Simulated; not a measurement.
# Ewald energy and pressure of the pseudo-ions in hcp ruthenium from the ion-sphere model

The output of a plane-wave calculation lists an Ewald energy that, for a transition metal, can run to thousands of electronvolts an atom. An estimate by hand shows whether such a figure is reasonable, and what pressure the term would exert if it stood alone. We make the estimate for hexagonal close-packed ruthenium.

## From the lattice to one sphere

The ion-ion, ion-electron and electron-electron Coulomb energies each diverge at $G=0$. In a neutral crystal the divergences cancel, and the code drops these terms. For the ions this amounts to placing point charges $Ze$ in a uniform background of opposite charge.

The approximation is to replace the Wigner-Seitz cell around each ion by a sphere of the same volume,

$$r_s=\left(\frac{3V_a}{4\pi}\right)^{1/3}.$$

Each sphere with its ion is neutral and spherically symmetric, so it has no field outside and separate spheres do not interact. Two energies remain. The potential at the centre of a uniformly charged sphere is $3/2$ of that at its surface, which gives the attraction of the ion to its background. Building up the background shell by shell gives its self-energy, with the factor $3/5$:

$$E_1=-\frac{3}{2}\,\frac{Z^2e^2}{4\pi\varepsilon_0 r_s},\qquad E_2=+\frac{3}{5}\,\frac{Z^2e^2}{4\pi\varepsilon_0 r_s},$$

$$E=E_1+E_2=-\frac{9}{10}\,\frac{Z^2e^2}{4\pi\varepsilon_0 r_s}.$$

At fixed $Z$ the energy varies as $V_a^{-1/3}$, so that

$$P=-\frac{dE}{dV_a}=\frac{E}{3V_a}.$$

## The numbers for ruthenium

| quantity | symbol | value | unit | origin |
| --- | --- | --- | --- | --- |
| volume an atom | $V_a$ | 13.318 | Å³ | computed [1] |
| valence charge of the Ru pseudo-ion | $Z$ | 16 | e | property of the data set used in the run |

[1] Computed: unnamed code, plane-wave PAW DFT, PBEsol; relaxation of a reference phase for chemical potentials.

Constants: $e^2/4\pi\varepsilon_0$ = 14.4 eV Å; 160.22 GPa per eV/Å³.

The atomic volume is a computed one, from a relaxation with the PBEsol functional. Starting structures of one or more of the runs came from the Crystallography Open Database. The settings below affect the Ewald term only through the relaxed geometry, since the sum itself contains no electronic wave functions.

The runs behind the computed values (settings):

| task | program | k mesh | cutoff | occupations | volume an atom (Å³) |
| --- | --- | --- | --- | --- | --- |
| relaxation | unnamed code | 16×16×9 | 420 eV | fermi-dirac 0.05 eV | 13.318 |

The radius of the sphere is

$$r_s=\left(\frac{3\times13.318\ \text{Å}^3}{4\pi}\right)^{1/3}=1.4704\ \text{Å}.$$

The attraction of the ion to its sphere is

$$E_1=-1.5\times\frac{16^2\times14.4\ \text{eV Å}}{1.4704\ \text{Å}}=-3760.6\ \text{eV},$$

and the self-energy of the sphere is

$$E_2=0.6\times\frac{16^2\times14.4\ \text{eV Å}}{1.4704\ \text{Å}}=1504.2\ \text{eV}.$$

Their sum is the electrostatic energy an atom:

$$E=-3760.6\ \text{eV}+1504.2\ \text{eV}=-2256.4\ \text{eV}.$$

With $1\ \text{eV/Å}^3=160.22\ \text{GPa}$, the pressure follows as

$$P=\frac{-2256.4\ \text{eV}}{3\times13.318\ \text{Å}^3}\times160.22\ \frac{\text{GPa}}{\text{eV/Å}^3}=-9048\ \text{GPa}.$$

The negative sign means that this term pulls the crystal together.

## Against the lattice sum

| quantity | estimate | reference | unit | estimate less reference |
| --- | --- | --- | --- | --- |
| electrostatic energy an atom, against the Ewald sum of the run | −2256.4 | −2245.4 (a) | eV | −11 (−0.5 %) |

(a) Full calculation, as in [1].

The reference is the Ewald sum of the same run, which treats the same point charges on the actual lattice. The estimate lies 11 eV, or half a per cent, too low. Charge and volume are common to both values, and rounding accounts for only about a tenth of an electronvolt. The miss therefore comes from replacing the cell by a sphere.

Its sign can be derived. Spread each point ion uniformly over a sphere of radius $r_s$, and measure energies in units of $Z^2e^2/(4\pi\varepsilon_0 r_s)$.

- The total energy of the spread ions and the background is a field energy, so it cannot be negative.
- This total contains the self-energy $3/5$ of each spread ion, which point ions do not have and which must be subtracted.
- Contracting the spread charge to a point changes its attraction to the background from $-6/5$ to $-3/2$, a further $-3/10$.
- Contraction can only raise the repulsion between ions, and does so where the spheres overlap.

The true energy thus cannot lie below $-3/5-3/10=-9/10$, the ion-sphere value. This is the bound of Lieb and Narnhofer. The 11 eV is the price of the gaps and overlaps that remain when spheres of the full atomic volume are set on the lattice. It is small because the close-packed cell is nearly spherical. The axial ratio of ruthenium, a few per cent below ideal, adds a little to it.

## What the result can be used for

The model confirms the size of the Ewald term, but it cannot rank crystal structures. It knows only the volume, and its error is far larger than the usual energy differences between structures of a metal, which are tenths of an electronvolt an atom or less. For those the exact lattice sum is needed.

Nor is the pressure one that a gauge could read. If rigid, neutral, spherical atoms are moved apart without overlapping, their total electrostatic energy does not change. The Hartree and ion-electron terms must then cancel the volume dependence of the Ewald term. In the real metal this cancellation is large but incomplete, and the kinetic and exchange-correlation energies of the electrons balance the rest.

## The limiting input

The charge has the strongest effect, since $E$ and $P$ both vary as $Z^2$, but it is a convention and carries no error. The value 16 counts the 4s and 4p electrons as valence. A data set that kept them in the core would have $Z=8$, and at the same volume both results would fall to a quarter.

The input with a real uncertainty is the volume, with $E\propto V_a^{-1/3}$ and $P\propto V_a^{-4/3}$. PBEsol volumes of such metals are usually good to a per cent or two. One per cent in $V_a$ shifts the energy by about 0.3 %, or some 8 eV, and the pressure by about 1.3 %. For the crystal at its true volume, this doubt is comparable to the error of the sphere for the energy and larger than it for the pressure.

Run time: 15 s on 8 threads of Arm Neoverse N1, overloaded host (cell relaxation, PBEsol, Ru, 2 atoms, k-mesh 16×16×9, cutoff 420 eV).
